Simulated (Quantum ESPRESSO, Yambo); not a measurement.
# SnS2 (P-3m1): Bethe-Salpeter spectra with Yambo, part 3 of 3

Aim: the absorption spectrum of SnS2 (P-3m1) with electron-hole interaction, and what each part of the kernel does.

Quantum ESPRESSO 7.5 and Yambo 5.3.0; PBE and many-body steps on it, plane waves. Known limits of the many-body steps: not at the basis limit; bindings not settled in the k mesh.

So far. Step 9 (Finite momentum (q 3)): The lowest state lies at 2.770 eV.

### 11. Window without empty bands

Level of this step: Bethe-Salpeter equation on PBE with a scissors shift with spin-orbit coupling, plane waves, norm-conserving pseudopotentials (Yambo).

The input, bse9.in:

```
optics
bss
bse
em1s
dipoles
rim_cut
RandQpts= 1000000
RandGvec= 1 RL
Chimod= "HARTREE"
BSKmod= "SEX"
BSEmod= "resonant"
BSSmod= "d"
BSENGexx= 30 Ry
BSENGBlk= 6 Ry
% BSEQptR
 1 | 1 |
%
% BSEBands
 33 | 34 |
%
% BEnRange
 0 | 6 | eV
%
% BDmRange
 0.1 | 0.1 | eV
%
BEnSteps= 121
% BLongDir
 1 | 0 | 0 |
%
% BndsRnXs
 1 | 100 |
%
NGsBlkXs= 6 Ry
% LongDrXs
 1 | 1 | 1 |
%
% KfnQP_E
 1.148 | 1.0 | 1.0 |
%
WRbsWF
```

Launch:

```bash
$ OMP_NUM_THREADS=2 mpirun -n 8 yambo -F bse9.in -J bse9,bse3_W -C bse9 > bse9.log
```

What it wrote:

```text
 Yambo, version 5.3.0

 [02] CORE Variables Setup
 =========================

  [... cell, symmetries and grids as in the set-up ...]

  [02.05] Energies & Occupations
  ==============================

  [X] === General ===
  [X] Electronic Temperature                        :  0.000000  0.000000 [eV K]
  [X] Bosonic    Temperature                        :  0.000000  0.000000 [eV K]
  [X] Finite Temperature mode                       : no
  [X] El. density                                   :  0.50124E+24 [cm-3]
  [X] Fermi Level                                   :  7.496435 [eV]

  [X] === Gaps and Widths ===
  [X] Conduction Band Min                           :  1.549087 [eV]
  [X] Valence Band Max                              :  0.000000 [eV]
  [X] Filled Bands                                  :   34
  [X] Empty Bands                                   :   35  176
  [X] Direct Gap                                    :  2.055642 [eV]
  [X] Direct Gap localized at k                     :  1
  [X] Indirect Gap                                  :  1.549087 [eV]
  [X] Indirect Gap between kpts                     :   1  11
  [X] Last valence band width                       :  1.228953 [eV]
  [X] 1st conduction band width                     :  1.798020 [eV]

 [03] Transferred momenta grid and indexing
 ==========================================

 IBZ Q-points                                      :  24
 BZ  Q-points                                      :  144

 K/Q-points units:
 rlu = crystal or reduced units; cc = cartesian coordinates; iku = interal k-units

 Q [ 1]         [rlu]:  0.000000  0.000000  0.000000
 Q [ 2]         [rlu]:  0.000000  0.000000  0.250000
 Q [ 3]         [rlu]:  0.000000  0.000000 -0.500000
[...]
[K+QP] Direct Gap                                 :  2.055642 [eV]
  [K+QP] Direct Gap localized at k                  :  1
  [K+QP] Indirect Gap                               :  1.549087 [eV]
  [K+QP] Indirect Gap between kpts                  :   1  11
  [K+QP] Last valence band width                    :  1.228953 [eV]
  [K+QP] 1st conduction band width                  :  1.798020 [eV]

  [coarse-grid] Minimum Bare Gap        [ev]:  1.549087
  [coarse-grid] Minimum Gap Correction  [ev]:  0.000000

  Eqp @ K [ 1]
  -128.9068 -128.9068  -89.9643  -89.9643  -82.4057  -82.4057  -82.3995  -82.3995
  -21.63908 -21.63908 -21.61603 -21.61603 -20.63092 -20.63092 -20.58497 -20.58497
  -20.57325 -20.57325 -14.19207 -14.19207 -11.90112 -11.90112  -5.34676  -5.34676
[...]
Eqp @ K [ 2]
[...]
Eqp @ K [ 3]
[...]
Eqp @ K [ 8]
[...]
Eqp @ K [ 9]
[...]
[... 117 further rows ...]
   15.05236  15.05236  15.74256  15.74256  16.56980  16.56980  17.18138  17.18138
   17.73797  17.73797  18.81036  18.81036  19.91667  19.91667  20.20927  20.20927

 [06] Dipoles
 ============

  [06.01] Setup: observables and procedures
  =========================================

  [RD./bse3_W//ndb.dipoles]-------------------------------------------------------
   Brillouin Zone Q/K grids (IBZ/BZ)                :   24  144   24  144
   RL vectors                                       :   7307 [WF]
   Electronic Temperature                           :  0.000000 [K]
   Bosonic    Temperature                           :  0.000000 [K]
   DIP band range                                   :    1  100
   DIP band range limits                            :   34   35
   DIP e/h energy range                             : -1.000000 -1.000000 [eV]
   RL vectors in the sum                            :   7307
   [r,Vnl] included                                 : yes
   Bands ordered                                    : yes

[ERROR] STOP signal received while in[08.01.01] Transition pre-analysis @q1
[ERROR] The whole BSE has zero dimension !
```

The run stopped with an error.

The program's words: [ERROR] STOP signal received while in[08.01.01] Transition pre-analysis @q1 [ERROR] The whole BSE has zero dimension !

The fault put into this input: window without empty bands.

### 12. Empty states on the mesh, 9×9×6 mesh, 70 bands

This step: Quantum ESPRESSO 7.5; DFT, PBE with spin-orbit coupling, plane waves, norm-conserving pseudopotentials.

The input, pw.in:

```
&control
  calculation = 'nscf'
  prefix = 'x'
  outdir = 'o'
  pseudo_dir = 'pseudo'
/
&system
  ibrav = 0
  nat = 3
  ntyp = 2
  ecutwfc = 84.0
  nbnd = 70
  force_symmorphic = .true.
  noncolin = .true.
  lspinorb = .true.
/
&electrons
  conv_thr = 1e-9
  electron_maxstep = 80
  diago_full_acc = .true.
  diago_thr_init = 5e-6
/
ATOMIC_SPECIES
  Sn 118.71 Sn.upf
  S 32.06 S.upf
CELL_PARAMETERS angstrom
  3.6455998776 0.0000000284 0.0000000000
  -1.8227999634 3.1571820918 0.0000000000
  0.0000000000 0.0000000000 5.8934000000
ATOMIC_POSITIONS crystal
  Sn 0.0000000000 0.0000000000 0.0000000000
  S 0.3333333333 0.6666666667 0.2346534700
  S 0.6666666667 0.3333333333 0.7653465300
K_POINTS automatic
  9 9 6 0 0 0
```

Launch:

```bash
$ OMP_NUM_THREADS=1 mpirun -n 16 pw.x -nk 4 -in pw.in > pw.out
```

What it wrote:

```text
[banner, memory and clock lines left out]
Program PWSCF v.7.5 starts

     Atomic positions and unit cell read from directory:
     o/x.save/

     Message from routine setup:
     using ibrav=0 with symmetry is DISCOURAGED, use correct ibrav instead

     bravais-lattice index     =            0
     lattice parameter (alat)  =       6.8892  a.u.
     unit-cell volume          =     457.7530 (a.u.)^3
     number of atoms/cell      =            3
     number of atomic types    =            2
     number of electrons       =        34.00
[...]
25.1932  25.1932  25.3155  25.3155  26.1555  26.1555

          k = 0.0000 0.0000 0.2062 (  5912 PWs)   bands (ev):

  -121.4103-121.4103 -82.4679 -82.4679 -74.9093 -74.9093 -74.9030 -74.9030
[...]
17.2089  17.2089  19.5630  19.5630  19.6953  19.6953  19.7094  19.7094
    20.3154  20.3154  20.6575  20.6575  20.7104  20.7104  23.9452  23.9452
    24.1146  24.1146  24.5093  24.5093  25.7799  25.7799

          k = 0.0000 0.0000-0.3093 (  5936 PWs)   bands (ev):

     [... further k-points ...]

     highest occupied, lowest unoccupied level (ev):     7.4964    9.0534

     XML data file, pseudopotentials, collected wavefunctions
```

Elapsed: 37 s, on 16 MPI ranks; peak memory 1.1 GiB; 8.9 min of CPU time.

Numbers from this step:

* gap: 1.557 eV
* k of the valence top: 0, 0, 0
* k of the conduction bottom: 0, 0.4444, 0.3333
* least direct gap: 2.056 eV
* k points computed: 62
* lowest point of the top converged band, above the valence top: 18.12 eV

On this mesh the gap is 1.557 eV.

### 13. Conversion and set-up

This step: Yambo 5.3.0; conversion and set-up on PBE with spin-orbit coupling, plane waves, norm-conserving pseudopotentials.

Launch:

```bash
$ (cd o/x.save; p2y > p2y.log; mv SAVE ../..); yambo > setup.log
```

What it wrote:

```text
 Yambo, version 5.3.0

 [02] CORE Variables Setup
 =========================

  [02.01] Unit cells
  ==================

  Cell kind             :  HCP
  Atoms in the cell     :  Sn  S
  number of Sn atoms    :  1
  number of S  atoms    :  2

  List of atomic masses
  Mass of Sn    :  118.7100
  Mass of S     :  32.06000

  List of atomic coordinates    : [cc]
  Sn1       :  0.000000  0.000000  0.000000  order 1
  S1       : -0.313360E-7   3.97747      2.61332     order 2
  S2       :  3.444593  1.988737  8.523597  order 3

[...]
Q [ 1]         [rlu]:  0.000000  0.000000  0.000000
 Q [ 2]         [rlu]:  0.000000  0.000000  0.166667
 Q [ 3]         [rlu]:  0.000000  0.000000  0.333333
[...]
Q [ 8]         [rlu]:  0.23822E-16  0.11111     -0.50000
 Q [ 9]         [rlu]:  0.47643E-16  0.22222       0.0000
 Q [10]         [rlu]:  0.47643E-16  0.22222      0.16667
     [... 38 further rows ...]
 Q [49]         [rlu]:  0.23822E-16  0.11111     -0.16667
 Q [50]         [rlu]:  0.23822E-16  0.11111     -0.33333

 Remaining 12 points informations can be written running with -fatlog

  [03.01] X indexes
  =================

   [03.01.01] Sigma indexes
   ========================

 [06] Game Over & Game summary
```

### 14. k mesh (9×9×6)

This step: Bethe-Salpeter equation on PBE with a scissors shift with spin-orbit coupling, plane waves, norm-conserving pseudopotentials.

The input, bse11.in:

```
optics
bss
bse
em1s
dipoles
rim_cut
RandQpts= 1000000
RandGvec= 1 RL
Chimod= "HARTREE"
BSKmod= "SEX"
BSEmod= "resonant"
BSSmod= "h"
BSENGexx= 30 Ry
BSENGBlk= 4 Ry
% BSEQptR
 1 | 1 |
%
% BSEBands
 31 | 38 |
%
% BEnRange
 0 | 6 | eV
%
% BDmRange
 0.1 | 0.1 | eV
%
BEnSteps= 121
% BLongDir
 1 | 0 | 0 |
%
% BndsRnXs
 1 | 70 |
%
NGsBlkXs= 4 Ry
% LongDrXs
 1 | 1 | 1 |
%
% KfnQP_E
 1.148 | 1.0 | 1.0 |
%
BSHayTrs= -0.02
```

Launch:

```bash
$ OMP_NUM_THREADS=2 mpirun -n 8 yambo -F bse11.in -J bse11 -C bse11 > bse11.log
```

What it wrote:

```text
 Yambo, version 5.3.0

 [02] CORE Variables Setup
 =========================

  [... cell, symmetries and grids as in the set-up ...]

  [02.05] Energies & Occupations
  ==============================

  [X] === General ===
  [X] Electronic Temperature                        :  0.000000  0.000000 [eV K]
  [X] Bosonic    Temperature                        :  0.000000  0.000000 [eV K]
  [X] Finite Temperature mode                       : no
  [X] El. density                                   :  0.50124E+24 [cm-3]
[...]
[08.01.06] BSE solver(s) @q1
   ============================

   [08.01.07] Haydock Solver in the optics basis @q1 using the hermitian scheme
   ============================================================================

   Accuracy (requested)      : -0.020000 [o/o]

   [WARNING] [EPS_extend] Possible inaccuracy in the EPS prolungation

   [WARNING] [EPS_extend] Possible inaccuracy in the EPS prolungation

   [WARNING] [EPS_extend] Possible inaccuracy in the EPS prolungation

   [WARNING] [EPS_extend] Possible inaccuracy in the EPS prolungation

   [WARNING] [EPS_extend] Possible inaccuracy in the EPS prolungation
   Iterations                :   53

 [11] Game Over & Game summary
```

This step gave:

```
transitions in the window           : 7776
direct gap of the transition levels : 3.204 eV
```

The ε₂ has structure finer than the step of the table below, so its rows give means over 0.2 eV, whole bins alone (the curve runs from 0 to 6 eV). Peaks (eV: height): BSE 4.80: 6.60, 5.30: 9.01, 5.80: 17.5; no electron-hole interaction 4.40: 2.79, 5.10: 4.70, 5.60: 5.69.

Field along x; broadening 0.1 eV; transition window only. Limits: finite bands, cutoff and mesh; exciton not shown settled in the k mesh. The ε₂ by photon energy; means over each step:

```
photon energy (eV)     BSE  no electron-hole interaction
               0.2  0.0263                        0.0211
               0.4  0.0287                        0.0228
               0.6  0.0316                        0.0248
               0.8  0.0349                        0.0272
               1.0  0.0389                        0.0299
               1.2  0.0437                        0.0330
               1.4  0.0495                        0.0368
               1.6  0.0568                        0.0414
               1.8  0.0661                        0.0470
               2.0  0.0785                        0.0541
               2.2  0.0959                        0.0634
               2.4   0.122                        0.0762
               2.6   0.168                        0.0950
               2.8   0.276                         0.127
               3.0   0.715                         0.196
               3.2    1.39                         0.453
               3.4    2.19                         0.816
               3.6    2.28                          1.43
               3.8    2.17                          2.14
               4.0    3.06                          1.98
               4.2    2.99                          2.36
               4.4    2.30                          2.68
               4.6    3.53                          1.88
               4.8    5.82                          2.50
               5.0    4.00                          3.77
               5.2    6.68                          3.33
               5.4    6.51                          2.72
               5.6    7.13                          5.31
               5.8    14.6                          3.61
```

The window of bands is narrower than in the first exciton run, so this row is not like for like with it.

### 15. The runs together

```
                                   run   mesh  transitions  broadening (eV)  direct gap (eV)  lowest state (eV)  binding (eV)  mesh cell's term (eV)  tallest peak (eV)  height
                              excitons  6×6×4         3456              0.1            3.204              2.776         0.427                  0.286               5.45    20.8
                         field along z  6×6×4         3456              0.1            3.204                  -             -                      -               7.25    10.1
                   beyond Tamm-Dancoff  6×6×4         2304              0.1            3.204              2.778         0.426                  0.286               5.45    19.1
                 finite momentum (q 2)  6×6×4         2304              0.1                -              2.760             -                      -               3.25    2.99
                 finite momentum (q 3)  6×6×4         2304              0.1                -              2.770             -                      -               4.00    1.15
RPA with local fields (no direct term)  6×6×4         3456              0.1            3.204                  -             -                      -               6.30    14.6
                        k mesh (9×9×6)  9×9×6         7776              0.1            3.204                  -             -                      -               5.80    17.5
```

### 16. Outcome

```
excitons                               : lowest state 2.776 eV (not settled in the k mesh)
field along z                          : tallest peak 7.2 eV
beyond Tamm-Dancoff                    : lowest state 2.778 eV (not settled in the k mesh)
finite momentum (q 2)                  : lowest state 2.760 eV (not settled in the k mesh)
finite momentum (q 3)                  : lowest state 2.770 eV (not settled in the k mesh)
RPA with local fields (no direct term) : tallest peak 6.3 eV
k mesh (9×9×6)                         : tallest peak 5.8 eV
```

What this shows: On the 6×6×4 mesh the lowest exciton lies at 2.776 eV, 0.427 eV below the direct gap; one cell of the mesh carries a screened Coulomb term of 0.29 eV by a cubic estimate, rough for this lattice, so this binding is not shown settled. That state is dark or weak; the first strong one lies at 2.942 eV. Bindings below are those of the lowest state. Field along z, against «excitons (6×6×4)»: the tallest peak goes from 5.45 eV to 7.25 eV (keys changed: BSSmod, BSHayTrs and BLongDir). Beyond Tamm-Dancoff, against «excitons (6×6×4)»: the lowest state stays within 0.01 eV (keys changed: BSEBands, BSEmod, BEnSteps, BEnRange and the band window). Finite momentum (q 2), against «excitons (6×6×4)»: the lowest state moves by −0.017 eV (keys changed: BSEBands, BSEQptR, BEnSteps, BEnRange and the band window). Finite momentum (q 3), against «excitons (6×6×4)»: the lowest state moves by −0.006 eV (keys changed: BSEBands, BSEQptR, BEnSteps, BEnRange and the band window). RPA with local fields (no direct term), against «excitons (6×6×4)»: the tallest peak goes from 5.45 eV to 6.30 eV (keys changed: BSKmod, BSSmod and BSHayTrs). k mesh (9×9×6), against «excitons (6×6×4)»: the tallest peak goes from 5.45 eV to 5.80 eV (keys changed: BndsRnXs, NGsBlkXs, BSEBands, BSENGBlk, BSSmod, BSHayTrs, BEnSteps, BEnRange, the mesh and the band window). A rigid shift treats all transitions alike. In the G0W0 table the openings from the upper filled bands to the empty bands at the same k run from +0.95 to +1.17 eV (median +1.06), where the shift is +1.15 eV, so peaks stand off by such differences. Lines within a few meV of each other can be one level split by numerical noise, or distinct levels. Screening is static and electronic alone, and only transitions inside the band window count.

[Paths, hosts, dates, memory and timing lines, banners, echoed tables and standing remarks are left out of the program output.]

[Logs are printed without paths, hosts, clocks, repeated set-up lines and the standing remarks that a program may print on its own settings, such as how far it seeks lower states.]

[Runs of the session that timed out or met a known fault of the program may be left out.]

[Hosts, paths, dates, database ids (printed as entryN), source tags and the programs' standing remarks are cut or masked in the printed files.]
